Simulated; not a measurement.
**LiMgN (Pnma): converging the G0W0 gap**

How do accuracy and time trade against each other in G0W0 on LiMgN (Pnma)?

Calculated with an electronic-structure code; G0W0 on LDA, plane waves, PAW.

This is a report of a sequence of runs, with most program output left out.

## (1) The starting structure

The structure is orthorhombic, space group Pnma (No. 62). Conventional cell: a = 7.159 Å, b = 3.507 Å, c = 5.014 Å, α = 90.00°, β = 90.00°, γ = 90.00°. Li has 4 N at 2.14 to 2.42 Å and 2 Li at 2.24 Å nearest. Mg has 4 N at 2.09 to 2.17 Å nearest. N has 4 Mg at 2.09 to 2.17 Å and 4 Li at 2.14 to 2.42 Å nearest. Farther neighbours and most contacts between anions are not listed.

Coordinates:

```cif
data_structure
_symmetry_space_group_name_H-M 'P 1'
_symmetry_Int_Tables_number 1
_cell_length_a 7.1586
_cell_length_b 3.5069
_cell_length_c 5.0142
_cell_angle_alpha 90.000
_cell_angle_beta 90.000
_cell_angle_gamma 90.000
_cell_volume 125.88
loop_
_atom_site_label
_atom_site_type_symbol
_atom_site_fract_x
_atom_site_fract_y
_atom_site_fract_z
_atom_site_occupancy
Li1 Li 0.09480 0.25000 0.52810 1
Li2 Li 0.40520 0.75000 0.02810 1
Li3 Li 0.59480 0.25000 0.97190 1
Li4 Li 0.90520 0.75000 0.47190 1
Mg5 Mg 0.14420 0.25000 0.02030 1
Mg6 Mg 0.35580 0.75000 0.52030 1
Mg7 Mg 0.64420 0.25000 0.47970 1
Mg8 Mg 0.85580 0.75000 0.97970 1
N9 N 0.37920 0.25000 0.26900 1
N10 N 0.12080 0.75000 0.76900 1
N11 N 0.87920 0.25000 0.23100 1
N12 N 0.62080 0.75000 0.73100 1
```

The cell and positions come from the Crystallography Open Database and are kept as given unless a step says otherwise. The default PAW set here is soft_2. Its files were made with PBE.

## (2) 113 empty bands, screening to 54 eV

Now the one-shot GW correction: screening in the RPA, then the self-energy of the levels asked for.

File input.yaml:

```yaml
crystal:
  lattice:
    - [7.1586, 0.0, 0.0]
    - [0.0, 3.50691, 0.0]
    - [0.0, 0.0, 5.01424]
  atoms:
    - { symbol: Li, position: [0.0948, 0.25, 0.5281] }
    - { symbol: Li, position: [0.4052, 0.75, 0.0281] }
    - { symbol: Li, position: [0.5948, 0.25, 0.9719] }
    - { symbol: Li, position: [0.9052, 0.75, 0.4719] }
    - { symbol: Mg, position: [0.1442, 0.25, 0.0203] }
    - { symbol: Mg, position: [0.3558, 0.75, 0.5203] }
    - { symbol: Mg, position: [0.6442, 0.25, 0.4797] }
    - { symbol: Mg, position: [0.8558, 0.75, 0.9797] }
    - { symbol: "N", position: [0.3792, 0.25, 0.269] }
    - { symbol: "N", position: [0.1208, 0.75, 0.769] }
    - { symbol: "N", position: [0.8792, 0.25, 0.231] }
    - { symbol: "N", position: [0.6208, 0.75, 0.731] }
kpoints:
  mp_grid: { grid: [2, 4, 4] }
hamiltonian:
  xc: lda
scf:
  occupations: { method: fixed }
gw:
  n_empty_bands: 113
  ecut_chi: 54
  qp_bands: [v4, c4]
  qp_kpoints: band_edges
  screening: { model: contour_deformation }
```

The run is started by

```bash
> dft run input.yaml --threads 3 --pin off --max-ram 92160MiB --backend cuda --events-out ev --progress --plain --runs-dir out --devices 1 --max-vram 13GiB
```

It took 18 s on 1 × NVIDIA H100 80GB HBM3 (shared by 6 runs) with 3 threads of AMD EPYC 7R13 (Zen 3), shared host; peak memory 1.2 GiB.

This step gave:

| Item | Value |
| --- | --- |
| bands summed | 149 |
| RPA ε∞ on this mesh (eigenvalues) | 4.934, 5.149, 5.481 |
| plane waves in the screening matrix | 111 |
| q-points in the mesh | 32 |
| G0W0 gap on the mesh | 3.070 eV |
| k of the valence top | 0, 0, 0 |
| k of the conduction bottom | 0, 0, 0 |
| starting gap on the mesh | 2.341 eV |
| Z at the valence top | 0.7435 |
| Z at the conduction bottom | 0.8008 |
| least direct G0W0 gap on the computed points | 3.070 eV |

The gap on the mesh goes from 2.34 eV to 3.07 eV, a correction of +0.73 eV. Between the two edge states, bare exchange in place of the xc potential would open the gap by 7.81 eV, and correlation takes back 7.08 eV.

## (3) 320 empty bands, screening to 108 eV

Bands and screening cutoff are moved together, since each hides the error of the other.

input.yaml, as its differences from that of step 2:

```diff
@@ -25,4 +25,4 @@
 gw:
-  n_empty_bands: 113
-  ecut_chi: 54
+  n_empty_bands: 320
+  ecut_chi: 108
   qp_bands: [v4, c4]
```

The job ended after 21 s (1 × NVIDIA H100 80GB HBM3 (shared by 6 runs) with 3 threads; peak memory 1.6 GiB; 40 s of CPU time).

This step gave:

```yaml
bands_summed: 356
rpa_eps_infinity_on_this_mesh_eigenvalues: 4.858, 5.064, 5.393
plane_waves_in_the_screening_matrix: 313
q_points_in_the_mesh: 32
g0w0_gap_on_the_mesh: 3.346 eV
k_of_the_valence_top: 0, 0, 0
k_of_the_conduction_bottom: 0, 0, 0
starting_gap_on_the_mesh: 2.341 eV
z_at_the_valence_top: 0.7376
z_at_the_conduction_bottom: 0.8009
least_direct_g0w0_gap_on_the_computed_points: 3.346 eV
```

Against the run with 2×4×4 mesh, 113 empty bands, screening to 54 eV, the gap moves by +0.28 eV.

## (4) 690 empty bands, screening to 180 eV

input.yaml, as its differences from that of step 3:

```diff
@@ -25,4 +25,4 @@
 gw:
-  n_empty_bands: 320
-  ecut_chi: 108
+  n_empty_bands: 690
+  ecut_chi: 180.0
   qp_bands: [v4, c4]
```

Run time: 75 s. Hardware: 1 × NVIDIA H100 80GB HBM3 (shared by 6 runs) with 3 threads; peak memory 2.9 GiB; 2.4 min of CPU time.

This step gave:

* bands summed: 726
* RPA ε∞ on this mesh (eigenvalues): 4.832, 5.037, 5.364
* plane waves in the screening matrix: 699
* G0W0 gap on the mesh: 3.547 eV
* k of the valence top: 0, 0, 0
* k of the conduction bottom: 0, 0, 0
* starting gap on the mesh: 2.341 eV
* least direct G0W0 gap on the computed points: 3.547 eV

Against the run with 2×4×4 mesh, 320 empty bands, screening to 108 eV, the gap moves by +0.20 eV.

## (5) Changing the k mesh: 2×4×2 mesh, 320 empty bands, screening to 108 eV

Only the mesh changes. It samples the long-range screening, which converges on its own terms. Bands and cutoff differ from the step before, so it is read against an earlier run that matches them.

input.yaml, as its differences from that of step 4:

```diff
@@ -19,3 +19,3 @@
 kpoints:
-  mp_grid: { grid: [2, 4, 4] }
+  mp_grid: { grid: [2, 4, 2] }
 hamiltonian:
@@ -25,4 +25,4 @@
 gw:
-  n_empty_bands: 690
-  ecut_chi: 180.0
+  n_empty_bands: 320
+  ecut_chi: 108
   qp_bands: [v4, c4]
```

The job ended after 14 s (1 × NVIDIA H100 80GB HBM3 (shared by 6 runs) with 3 threads; peak memory 1.4 GiB).

This step gave:

```
bands summed                                 : 356
RPA ε∞ on this mesh (eigenvalues)            : 5.173, 5.306, 5.670
plane waves in the screening matrix          : 313
G0W0 gap on the mesh                         : 3.302 eV
k of the valence top                         : 0, 0, 0
k of the conduction bottom                   : 0, 0, 0
starting gap on the mesh                     : 2.341 eV
least direct G0W0 gap on the computed points : 3.302 eV
```

Against the run with 2×4×4 mesh, 320 empty bands, screening to 108 eV, the gap moves by −0.04 eV.

## (6) Changing the frequency model: 2×4×4 mesh, 690 empty bands, screening to 180 eV, plasmon pole

A plasmon pole stands in for the full frequency dependence of the screening; this run shows what that costs in accuracy. Bands and cutoff differ from the step before, so it is read against an earlier run that matches them.

input.yaml, as its differences from that of step 5:

```diff
@@ -19,3 +19,3 @@
 kpoints:
-  mp_grid: { grid: [2, 4, 2] }
+  mp_grid: { grid: [2, 4, 4] }
 hamiltonian:
@@ -25,6 +25,6 @@
 gw:
-  n_empty_bands: 320
-  ecut_chi: 108
+  n_empty_bands: 690
+  ecut_chi: 180.0
   qp_bands: [v4, c4]
   qp_kpoints: band_edges
-  screening: { model: contour_deformation }
+  screening: { model: godby_needs }
```

Wall time 90 s (1 × NVIDIA H100 80GB HBM3 (shared by 6 runs) with 3 threads); peak memory 4.1 GiB; 3.2 min of CPU time.

Numbers from this step:

| Property | Result |
| --- | --- |
| bands summed | 726 |
| plasmon-pole fit frequency | 28.08 eV |
| RPA ε∞ on this mesh (eigenvalues) | 4.832, 5.037, 5.364 |
| plane waves in the screening matrix | 699 |
| G0W0 gap on the mesh | 3.465 eV |
| k of the valence top | 0, 0, 0 |
| k of the conduction bottom | 0, 0, 0 |
| starting gap on the mesh | 2.341 eV |
| least direct G0W0 gap on the computed points | 3.465 eV |

Against the run with 2×4×4 mesh, 690 empty bands, screening to 180 eV, the gap moves by −0.08 eV.

## (7) Changing the files and raising the bands: 2×4×4 mesh, 1023 empty bands, screening to 234 eV, hard PAW files

Other atomic data (hard PAW) test the pseudisation: the cutoff goes from 420 to 870 eV, with the same valence electrons. Bands and screening cutoff change too, so the step is no clean test of the files.

input.yaml, as its differences from that of step 6:

```diff
@@ -22,2 +22,3 @@
   xc: lda
+  pseudopotentials: { kind: paw, source: dft }
 scf:
@@ -25,6 +26,6 @@
 gw:
-  n_empty_bands: 690
-  ecut_chi: 180.0
+  n_empty_bands: 1023
+  ecut_chi: 234.0
   qp_bands: [v4, c4]
   qp_kpoints: band_edges
-  screening: { model: godby_needs }
+  screening: { model: contour_deformation }
```

Elapsed: 2.6 min, on 1 × NVIDIA H100 80GB HBM3 (shared by 6 runs) with 3 threads; peak memory 6.3 GiB.

This step gave:

```
bands summed                                 : 1059
RPA ε∞ on this mesh (eigenvalues)            : 4.830, 5.035, 5.360
plane waves in the screening matrix          : 1025
G0W0 gap on the mesh                         : 3.640 eV
k of the valence top                         : 0, 0, 0
k of the conduction bottom                   : 0, 0, 0
starting gap on the mesh                     : 2.339 eV
least direct G0W0 gap on the computed points : 3.640 eV
```

Against the run with 2×4×4 mesh, 690 empty bands, screening to 180 eV, the gap moves by +0.09 eV.

## (8) The runs together

Times are wall times on 1 × NVIDIA H100 80GB HBM3 (shared by 6 runs) with 3 threads of AMD EPYC 7R13 (Zen 3), shared host, good to a factor of about two.

| mesh | files | frequency | bands summed | cutoff (eV) | start (eV) | G0W0 (eV) | time | host memory (GiB) |
| --- | --- | --- | --- | --- | --- | --- | --- | --- |
| 2×4×4 | default PAW | contour deformation | 149 | 54 | 2.341 | 3.070 | 18 s | 1.2 |
| 2×4×4 | default PAW | contour deformation | 356 | 108 | 2.341 | 3.346 | 21 s | 1.6 |
| 2×4×4 | default PAW | contour deformation | 726 | 180 | 2.341 | 3.547 | 75 s | 2.9 |
| 2×4×2 | default PAW | contour deformation | 356 | 108 | 2.341 | 3.302 | 14 s | 1.4 |
| 2×4×4 | default PAW | plasmon pole | 726 | 180 | 2.341 | 3.465 | 90 s | 4.1 |
| 2×4×4 | hard PAW | contour deformation | 1059 | 234 | 2.339 | 3.640 | 2.6 min | 6.3 |

How the two edges are built up, in eV (the quasiparticle level is the starting level plus Σx plus Σc less Vxc):

| run | edge | start | Σx | Σc | Vxc | Z | QP |
| --- | --- | --- | --- | --- | --- | --- | --- |
| 149 bands | valence top | 5.73 | -20.33 | 3.53 | -16.75 | 0.74 | 5.68 |
| 149 bands | conduction bottom | 8.07 | -5.02 | -3.55 | -9.25 | 0.80 | 8.75 |
| 356 bands | valence top | 5.73 | -20.33 | 3.12 | -16.75 | 0.74 | 5.27 |
| 356 bands | conduction bottom | 8.07 | -5.02 | -3.69 | -9.25 | 0.80 | 8.61 |
| 726 bands | valence top | 5.73 | -20.33 | 2.87 | -16.75 | 0.73 | 5.02 |
| 726 bands | conduction bottom | 8.07 | -5.02 | -3.73 | -9.25 | 0.80 | 8.57 |

## (9) Outcome

| Property | Result |
| --- | --- |
| 149 bands, 54 eV | 3.070 eV |
| 356 bands, 108 eV | 3.346 eV |
| 726 bands, 180 eV | 3.547 eV |
| estimated limit in bands and cutoff | 3.74 eV |
| mesh and start | 2×4×4, LDA |

**Reading.** A line in one over the bands through the two highest rungs gives 3.74 eV, +0.19 eV from the top rung; the pair below gives 3.54 eV, so the estimate is still climbing. The rungs stand 0.67 eV (149 bands), 0.39 eV (356 bands) and 0.19 eV (726 bands) from it. From 149 to 726 bands the gap moves by +0.48 eV while the time grows 4.2-fold. Σc changes by −0.65 eV at the valence top and −0.18 eV at the conduction bottom, so the valence edge carries most of the change. On the 2×4×2 mesh in place of 2×4×4 the gap differs by −0.04 eV, of which +0.0005 eV is already in the start. The plasmon-pole model gives −0.08 eV against contour deformation, 7 % of the correction, and saved no time in this program. With hard PAW files and 1059 bands the gap is 3.64 eV; the line for the default PAW files gives 3.61 eV at that count, a difference of +0.03 eV that holds the line's own error too. The 2×4×4 mesh is coarse for this cell (its supercell is 14 Å along the shortest edge). The RPA ε∞ on it, from the LDA start, is 4.83, 5.04 and 5.36; such meshes misread the long-range screening, most where the gap is narrow.

[Paths, hosts, dates, memory and timing lines, banners, echoed tables and standing remarks are left out of the program output.]

[Logs are printed without paths, hosts, clocks, repeated set-up lines and the standing remarks that a program may print on its own settings, such as how far it seeks lower states.]

[Runs of the session that timed out or met a known fault of the program may be left out.]

[Cells called generated may have been cut or substituted from an entry of the Crystallography Open Database or the Materials Project.]

[Hosts, paths, dates, database ids (printed as entryN), source tags and the programs' standing remarks are cut or masked in the printed files.]
